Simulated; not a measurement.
# H_i (bond centre, by F) in LiF (Fm-3m), charge +1

One charge state (+1) of a hydrogen interstitial in LiF (Fm-3m), run in a cell of 54 host atoms with 1 H put in.

Calculated with an electronic-structure code; plane-wave PAW DFT, PBEsol and HSE06; relaxation and single points of a defect supercell at fixed charge in a uniform background.

### Step 1. Starting point

The cell holds 55 atoms: 27 Li, 27 F and 1 H. Cell: a = 8.499 Å, b = 8.499 Å, c = 8.499 Å, α = 60.0°, β = 60.0°, γ = 60.0°. It derives from LiF (space group Fm-3m). Nearest the centre at fractional (0.417, 0.583, 0.583): H55 at 0.00 Å, F28 at 1.00 Å, Li35 at 1.00 Å, Li29 at 2.24 Å, Li33 at 2.24 Å, Li47 at 2.24 Å, Li51 at 2.24 Å, F16 at 2.24 Å. The cell carries charge +1.

As a file:

```xyz
55
Lattice="0.0000 6.0099 6.0099 6.0099 0.0000 6.0099 6.0099 6.0099 0.0000" Properties=species:S:1:pos:R:3 pbc="T T T"
Li    0.0000    0.0000    0.0000
F     2.0033    2.0033    2.0033
Li    2.0033    2.0033    0.0000
F     4.0066    4.0066    2.0033
Li    4.0066    4.0066    0.0000
F     6.0099    6.0099    2.0033
Li    2.0033    0.0000    2.0033
F     4.0066    2.0033    4.0066
Li    4.0066    2.0033    2.0033
F     6.0099    4.0066    4.0066
Li    6.0099    4.0066    2.0033
F     8.0132    6.0099    4.0066
Li    4.0066    0.0000    4.0066
F     6.0099    2.0033    6.0099
Li    6.0099    2.0033    4.0066
F     8.0132    4.0066    6.0099
Li    8.0132    4.0066    4.0066
F    10.0165    6.0099    6.0099
Li    0.0000    2.0033    2.0033
F     2.0033    4.0066    4.0066
Li    2.0033    4.0066    2.0033
F     4.0066    6.0099    4.0066
Li    4.0066    6.0099    2.0033
F     6.0099    8.0132    4.0066
Li    2.0033    2.0033    4.0066
F     4.0066    4.0066    6.0099
Li    4.0066    4.0066    4.0066
F     6.0099    6.0099    6.0099
Li    6.0099    6.0099    4.0066
F     8.0132    8.0132    6.0099
Li    4.0066    2.0033    6.0099
F     6.0099    4.0066    8.0132
Li    6.0099    4.0066    6.0099
F     8.0132    6.0099    8.0132
Li    8.0132    6.0099    6.0099
F    10.0165    8.0132    8.0132
Li    0.0000    4.0066    4.0066
F     2.0033    6.0099    6.0099
Li    2.0033    6.0099    4.0066
F     4.0066    8.0132    6.0099
Li    4.0066    8.0132    4.0066
F     6.0099   10.0165    6.0099
Li    2.0033    4.0066    6.0099
F     4.0066    6.0099    8.0132
Li    4.0066    6.0099    6.0099
F     6.0099    8.0132    8.0132
Li    6.0099    8.0132    6.0099
F     8.0132   10.0165    8.0132
Li    4.0066    4.0066    8.0132
F     6.0099    6.0099   10.0165
Li    6.0099    6.0099    8.0132
F     8.0132    8.0132   10.0165
Li    8.0132    8.0132    8.0132
F    10.0165   10.0165   10.0165
H     7.0115    6.0099    6.0099
```

The host's dielectric constants go in as inputs: 2.09 for the electrons alone, 9.46 with the ions, from a response run on this crystal (DFPT, PBEsol) at that run's own cell.

The cell's shortest repeat is 8.5 Å.

### Step 2. Relaxation, PBEsol

Random displacements of about 0.05 Å break the site symmetry at the start, so that the relaxation can reach a distorted minimum if there is one. Forces are taken at one point at (¼, ¼, ¼). The cell holds 1 electron fewer than the neutral one, with a uniform background that keeps it neutral on the whole.

qp1.relax/input.yaml reads:

```yaml
crystal:
  lattice:
    - [0.0, 2.00329385, 2.00329385]
    - [2.00329385, 0.0, 2.00329385]
    - [2.00329385, 2.00329385, 0.0]
  atoms:
    - { symbol: Li, position: [0.0, 0.0, 0.0] }
    - { symbol: F, position: [0.5, 0.5, 0.5] }
  supercell: [3, 3, 3]
  defects:
    - { interstitial: { symbol: H, position: [0.416667, 0.583333, 0.583333] } }
total_charge: 1
basis:
  ecutwfc: 420
  xc_grid: 2
hamiltonian:
  xc: pbesol
  pseudopotentials: { kind: paw, paw: { folder: soft_1 }, xc_functional: pbe }
kpoints:
  mp_grid: { grid: [1, 1, 1], shift: [0.25, 0.25, 0.25] }
scf:
  occupations: { method: fixed }
  max_iter: 100
output:
  forces: true
  charged_corrections:
    epsilon: 2.09
    static_epsilon: 9.46
    defect_position: [0.416667, 0.583333, 0.583333]
relax:
  f_tol: 0.02
  max_steps: 60
  random_displacement: { amplitude: 0.05, seed: 4067 }
checkpoint:
  write: "../qp1.relax.run"
  compress: false
  write_wavefunctions: true
  write_every: 100000
```

On the command line:

```sh
$ dft run input.yaml --threads 4 --pin off --max-ram 14131MiB --backend cpu --events-out ev --progress --plain --runs-dir out
```

Numbers of over 12 decimals in the logs are rounded to 6 here.

The log of the run:

```text
[... repeated set-up lines and file paths are left out, and long positions are rounded to six places ...]
Engine: dft, aarch64-unknown-linux-gnu
Pseudopotentials: kind: paw
Pseudopotential: Li, paw, valence charge 3, recommended cutoff 420 eV (normal), soft_1/Li.paw
Pseudopotential: F, paw, valence charge 7, recommended cutoff 420 eV (normal), soft_1/F.paw
Pseudopotential: H, paw, valence charge 1, recommended cutoff 420 eV (normal), soft_1/H.paw
Functional definition: PBEsol
  exchange = pbesol_x
  correlation = pbesol_c
Crystal: 55 atoms, lattice volume = 434.138 Å³
Basis set: ecut = 420 eV, 8441 PW (Γ), exchange–correlation on 120×120×120 points (8 copies of the dense FFT grid, shifted against one another)
Bands: 190, of which v1, the nominal top of the filled ones, is band 135 counted from 1 (134 counted from 0)
Symmetry: 1 space group operations
k-points: 1
Non-local potential: Li, projectors of the file, l = 0: 3, l = 1: 2, l = 2: 1
Non-local potential: F, projectors of the file, l = 0: 2, l = 1: 2, l = 2: 1
Non-local potential: H, projectors of the file, l = 0: 2, l = 1: 1
PAW form: soft (Blöchl's): semilocal exchange-correlation on the pseudo side does not see the compensation charge
PAW frozen core: F, regenerated for the run's functional, and the local potential with it (the file was generated under x = pbe(κ = 0.804, μ = 0.219515), c = pbe(β = 0.066725))
PAW one-centre angular grid: Li, 110 points (default); XC on 64 Gauss nodes
PAW one-centre angular grid: F, 110 points (default); XC on 64 Gauss nodes
PAW one-centre angular grid: H, 110 points (default); XC on 64 Gauss nodes
Initial density: superposition of atomic densities (chi_scale 0.1, normalization cell, long waves kept (reshape's long-wave potential 0.06 eV rms))
Initial wavefunctions: pseudopotential atomic-orbital guess
Functional: x = pbesol(κ = 0.804, μ = 0.123457), c = pbesol(β = 0.046)
SCF iter   1: F=—  HF=-27190.099537 eV  |F-HF|=—  |Δ(HF+E_count)|=         —  Δρ=6.37e-2  dr2=1.05e1  ethr=3.10e-3  ⟨swp⟩=4.0  Hψ=572  notcnv=0  defer=52
preconditioner: auto → Resta (q_TF=auto, 2.521 Å⁻¹)  ε∞=2.7  [insulator: Δε(μ)=7.723 eV  Ē_g=19.839 eV  n_scr=112 (ndim 8)  ℏωp=26.2 eV  f_vac=0.000  ε∞_Penn≈2.7]
SCF iter   2: F=—  HF=-27191.443366 eV  |F-HF|=—  |Δ(HF+E_count)|=    1.34e0  Δρ=3.56e-2  dr2=3.33e0  ethr=3.10e-3  ⟨swp⟩=3.0  Hψ=311  notcnv=0  defer=51
SCF iter   3: F=—  HF=-27192.204941 eV  |F-HF|=—  |Δ(HF+E_count)|=   7.62e-1  Δρ=1.68e-2  dr2=7.02e-1  ethr=1.23e-3  ⟨swp⟩=2.0  Hψ=309  notcnv=0  defer=53
SCF iter   4: F=—  HF=-27192.036734 eV  |F-HF|=—  |Δ(HF+E_count)|=   1.68e-1  Δρ=2.24e-3  dr2=1.25e-2  ethr=2.60e-4  ⟨swp⟩=3.0  Hψ=310  notcnv=0  defer=53
SCF iter   5: F=—  HF=-27192.048519 eV  |F-HF|=—  |Δ(HF+E_count)|=   1.18e-2  Δρ=8.50e-4  dr2=1.71e-3  ethr=4.61e-6  ⟨swp⟩=3.0  Hψ=310  notcnv=0  defer=53
SCF iter   6: F=—  HF=-27192.048568 eV  |F-HF|=—  |Δ(HF+E_count)|=   4.89e-5  Δρ=2.19e-4  dr2=1.17e-4  ethr=6.35e-7  ⟨swp⟩=2.0  Hψ=249  notcnv=0  defer=53
SCF iter   7: F=-27192.048594 eV  HF=-27192.048592 eV  |F-HF|=2.61e-6  |Δ(HF+E_count)|=   2.40e-5  Δρ=5.13e-5  dr2=8.57e-6  ethr=3.70e-9  ⟨swp⟩=2.0  Hψ=574  notcnv=0
SCF 1 converged in 7 iterations: F = -27192.048594 eV  dr2 = 8.57e-6
  greatest PAW one-centre occupation: 1.000 electrons in one spin orbital (limit 2), on the Li atom at site 14 (counted from 0), in its partial waves of l = 0
relax step   1: F+E_penalty+E_count = -27192.04859416 eV  Δ(F+E_penalty+E_count) = +0.000e0 eV  max|allowed force component| = 9.193e0 eV/Å  Δτ_max = 0.0000 Å  (7 SCF iters, dr2 threshold 1.00e-5 eV, accepted)
[... the SCF cycles and remarks between the steps are left out from here to the last step ...]
relax step   2: F+E_penalty+E_count = -27193.84610686 eV  Δ(F+E_penalty+E_count) = -1.798e0 eV  max|allowed force component| = 5.835e0 eV/Å  Δτ_max = 0.1566 Å  (5 SCF iters, dr2 threshold 1.00e-4 eV, accepted)
relax step   3: F+E_penalty+E_count = -27194.81041170 eV  Δ(F+E_penalty+E_count) = -9.643e-1 eV  max|allowed force component| = 5.301e0 eV/Å  Δτ_max = 0.2000 Å  (5 SCF iters, dr2 threshold 1.00e-4 eV, accepted)
relax step   4: F+E_penalty+E_count = -27195.39820082 eV  Δ(F+E_penalty+E_count) = -5.878e-1 eV  max|allowed force component| = 3.491e-1 eV/Å  Δτ_max = 0.1965 Å  (5 SCF iters, dr2 threshold 1.00e-4 eV, accepted)
relax step   5: F+E_penalty+E_count = -27195.53263372 eV  Δ(F+E_penalty+E_count) = -1.344e-1 eV  max|allowed force component| = 6.078e-1 eV/Å  Δτ_max = 0.2000 Å  (6 SCF iters, dr2 threshold 7.62e-6 eV, accepted)
relax step   6: F+E_penalty+E_count = -27195.70713656 eV  Δ(F+E_penalty+E_count) = -1.745e-1 eV  max|allowed force component| = 8.665e-1 eV/Å  Δτ_max = 0.1980 Å  (5 SCF iters, dr2 threshold 2.31e-5 eV, accepted)
relax step   7: F+E_penalty+E_count = -27195.96342839 eV  Δ(F+E_penalty+E_count) = -2.563e-1 eV  max|allowed force component| = 5.417e-1 eV/Å  Δτ_max = 0.2000 Å  (6 SCF iters, dr2 threshold 1.00e-4 eV, accepted)
relax step   8: F+E_penalty+E_count = -27196.11855138 eV  Δ(F+E_penalty+E_count) = -1.551e-1 eV  max|allowed force component| = 4.747e-1 eV/Å  Δτ_max = 0.1293 Å  (6 SCF iters, dr2 threshold 1.00e-4 eV, accepted)
relax step   9: F+E_penalty+E_count = -27196.18025012 eV  Δ(F+E_penalty+E_count) = -6.170e-2 eV  max|allowed force component| = 3.549e-2 eV/Å  Δτ_max = 0.1640 Å  (5 SCF iters, dr2 threshold 8.81e-5 eV, accepted)
relax step  10: F+E_penalty+E_count = -27196.18025442 eV  Δ(F+E_penalty+E_count) = -4.302e-6 eV  max|allowed force component| = 3.575e-2 eV/Å  Δτ_max = 0.0000 Å  (4 SCF iters, accepted)
SCF iter   1: F=—  HF=-27196.180330 eV  |F-HF|=—  |Δ(HF+E_count)|=         —  Δρ=2.62e-3  dr2=4.78e-3  ethr=1.76e-5  ⟨swp⟩=5.0  Hψ=357  notcnv=0  defer=53
SCF iter   2: F=—  HF=-27196.180783 eV  |F-HF|=—  |Δ(HF+E_count)|=   4.53e-4  Δρ=1.26e-3  dr2=1.17e-3  ethr=1.77e-6  ⟨swp⟩=2.0  Hψ=308  notcnv=0  defer=53
SCF iter   3: F=—  HF=-27196.181208 eV  |F-HF|=—  |Δ(HF+E_count)|=   4.24e-4  Δρ=3.06e-4  dr2=2.07e-4  ethr=4.35e-7  ⟨swp⟩=2.0  Hψ=240  notcnv=0  defer=48
SCF iter   4: F=—  HF=-27196.181187 eV  |F-HF|=—  |Δ(HF+E_count)|=   2.06e-5  Δρ=6.71e-5  dr2=9.64e-6  ethr=7.67e-8  ⟨swp⟩=3.0  Hψ=240  notcnv=0  defer=46
SCF iter   5: F=—  HF=-27196.181561 eV  |F-HF|=—  |Δ(HF+E_count)|=   3.74e-4  Δρ=1.44e-5  dr2=5.64e-7  ethr=3.57e-9  ⟨swp⟩=2.0  Hψ=278  notcnv=0  defer=46
SCF iter   6: F=—  HF=-27196.181561 eV  |F-HF|=—  |Δ(HF+E_count)|=   1.79e-7  Δρ=9.32e-6  dr2=2.02e-7  ethr=3.70e-11  ⟨swp⟩=4.0  Hψ=545  notcnv=0
SCF iter   7: F=-27196.181561 eV  HF=-27196.181561 eV  |F-HF|=3.20e-10  |Δ(HF+E_count)|=   3.50e-8  Δρ=1.22e-6  dr2=3.79e-9  ethr=3.70e-11  ⟨swp⟩=4.0  Hψ=530  notcnv=0
SCF 11 converged in 7 iterations: F = -27196.181561 eV  dr2 = 3.79e-9
relax step  11: F+E_penalty+E_count = -27196.18156129 eV  Δ(F+E_penalty+E_count) = -1.307e-3 eV  max|allowed force component| = 9.429e-3 eV/Å  Δτ_max = 0.0324 Å  (7 SCF iters, accepted)
NSCF: frozen V_eff on 1 k-points
the band table was solved once a step of the walk had ended and its energy, with any forces and stress, was formed, with the checks that follow a solve (914 applications of the Hamiltonian). They found nothing against the state; [...]
SCF converged after 7 iterations
Free energy (F): -27196.181561 eV
Harris-Foulkes:  -27196.181561 eV  (|F-HF|=3.20e-10)
Internal energy: -27196.181561 eV  (E = F + TS)
E sigma→0 (E₀):  -27196.181561 eV
Fermi energy:    1.061714 eV
--- Per-component energies (eV) ---
  E_band       = -3147.114937
  E_kinetic    = 5830.008564
  E_local      = -17553.731898  (includes V_loc(G=0)·N_el)
  E_nonlocal   = 1840.000937
  E_hartree    = 6073.297770
  E_xc         = -2319.541236
  E_vxc        = -2996.535650  (∫ρ·V_xc dr)
  E_paw        = -5964.643089  (= ΣΔE_a)
  E_vpaw       = -2413.477197  (= ΣTr[D̂ρ^β])
  E_aug_tail   = 0.025831  (compensation charges beyond the density's cutoff)
  E_ewald      = -15102.744393
  E_core_change = 1.145952  (= ΣΔE_core)
  E_smearing   = -0.000000  (= −TS)
  E_closure    = 0.000000  (closes the sum)
  E_deformation_potential = 15.853672  (in the stress; not in F)
  Σ components = -27196.181561   (vs F -27196.181561, Δ=0.00e0)
--- Forces (eV/Å), atoms counted from 1 ---
  atom   1  Li     0.00001374    -0.00005646    -0.00017083
  atom   2  F      0.00020913     0.00020677    -0.00018371
  [... 9 atoms left out ...]
  atom  12  F      0.00130652    -0.00049930    -0.00150079
  [... 3 atoms left out ...]
  atom  16  F      0.00071616    -0.00225181    -0.00016908
  [... 11 atoms left out ...]
  atom  28  F     -0.00021354    -0.00028811    -0.00213546
  atom  29  Li     0.00050797     0.00043734     0.00219732
  [... 3 atoms left out ...]
  atom  33  Li    -0.00033122     0.00008133     0.00001696
  atom  34  F      0.00069089    -0.00012703     0.00165828
  atom  35  Li    -0.00942949     0.00794833    -0.00044858
  [... 11 atoms left out ...]
  atom  47  Li     0.00784616    -0.00890854    -0.00028324
  [... 3 atoms left out ...]
  atom  51  Li     0.00071591     0.00047213    -0.00077787
  [... 3 atoms left out ...]
  atom  55  H      0.00221644     0.00217040     0.00138378
  max |Σ_I F_I| component: 2.37e-5 eV/Å
--- Charged-cell corrections in eV (Makov–Payne, q = +1.000 e, ε = 9.460) ---
  F (periodic)     = -27196.181561  (uncorrected; the corrections below are reported, never added to it)
  E_corr1          = +0.290309  (monopole, q²α_M/2εL)
  F Makov-Payne    = -27195.891252  (F + E_corr1; no measured alignment; for a localised charge, not one spread in a band: unchecked)
  no potential alignment in this run, which stands beside a crystal: run the host's input off dft write-host-input, and read the two finished runs by dft place-levels (neither reads a slab, a wire or a sheet, whose cell leaves a vacuum)
--- Band table (eV) ---
  k-point 0: bands = ["-39.4000", "-39.3947", "-39.1555", "-39.1474", [... 182 left out ...] "18.3342", "18.4449", "18.5087", "18.8966"]
--- Relaxed structure (11 steps of the walk, 11 accepted, 0 SCFs on fresh bases) ---
  F+E_penalty+E_count = -27196.18156129 eV   max|allowed force component| = 9.429e-3 eV/Å
  atoms:
    - { symbol: Li, position: [-0.001208, 0.001258, 8.426107654166013e-5] }
    - { symbol: F, position: [0.166649, 0.169113, 0.162203] }
    [... 9 atoms left out ...]
    - { symbol: F, position: [0.163488, 0.506326, 0.829678] }
    [... 3 atoms left out ...]
    - { symbol: F, position: [0.160704, 0.839404, 0.494496] }
    [... 11 atoms left out ...]
    - { symbol: F, position: [0.498999, 0.501439, 0.528736] }
    - { symbol: Li, position: [0.325842, 0.328308, 0.671408] }
    [... 3 atoms left out ...]
    - { symbol: Li, position: [0.322479, 0.677542, 0.324438] }
    - { symbol: F, position: [0.493717, 0.836603, 0.499593] }
    - { symbol: Li, position: [0.286917, 0.713224, 0.664926] }
    [... 11 atoms left out ...]
    - { symbol: Li, position: [0.710739, 0.289390, 0.664918] }
    [... 3 atoms left out ...]
    - { symbol: Li, position: [0.671679, 0.674125, 0.325726] }
    [... 3 atoms left out ...]
    - { symbol: H, position: [0.498752, 0.501223, 0.663818] }
```

Elapsed: 30 s, on 4 threads of Arm Neoverse V2, shared host; peak memory 0.79 GiB.

The steps of the relaxation:

```tsv
step	energy less that of the first step (eV)	largest force component (eV/Å)
1	0.0000	9.1929
2	-1.7975	5.8354
3	-2.7618	5.3007
4	-3.3496	0.3491
5	-3.4840	0.6078
6	-3.6585	0.8665
7	-3.9148	0.5417
8	-4.0700	0.4747
9	-4.1317	0.0355
10	-4.1317	0.0357
11	-4.1330	0.0094
```

The atoms that moved most (Å, from the sites as typed, ahead of the random displacement, the mean shift of all atoms taken out):

```tsv
atom	dx	dy	dz	length
H55	-0.006	0.978	-0.001	0.978
Li35	0.274	-0.289	0.000	0.398
Li47	-0.270	0.255	0.000	0.372
F30	-0.195	-0.214	-0.002	0.289
F28	0.186	0.167	0.002	0.250
Li33	0.016	-0.118	0.000	0.119
Li31	0.103	-0.033	0.000	0.108
Li45	-0.100	-0.002	0.000	0.100
```

The largest force component ends at 0.0094 eV/Å, within the tolerance of 0.02 eV/Å. The energy fell by 4.13 eV, counted from the randomly displaced start.

Neighbours of H55 at the end:

```tsv
atom	distance (Å)
F28	1.146
F30	1.148
Li47	1.801
Li35	1.801
F12	2.455
F24	2.456
F34	2.456
F46	2.457
Li51	2.508
Li29	2.509
Li25	2.514
Li53	2.516
```

Among the atoms that came to bonding distance: F30–H55 1.15 Å (from 2.24).

[end of part 1 of 2]

[Logs are printed without paths, hosts, clocks, repeated set-up lines and the standing remarks that a program may print on its own settings, such as how far it seeks lower states.]

[Hosts, paths, dates, database ids (printed as entryN), source tags and the programs' standing remarks are cut or masked in the printed files.]

[A defect's name tells the site on which it was built; relaxed atoms can leave that site.]

[For some hosts the program warned that the k-mesh of the response run may be too coarse for force constants and the static dielectric constant; such warnings are not shown here.]
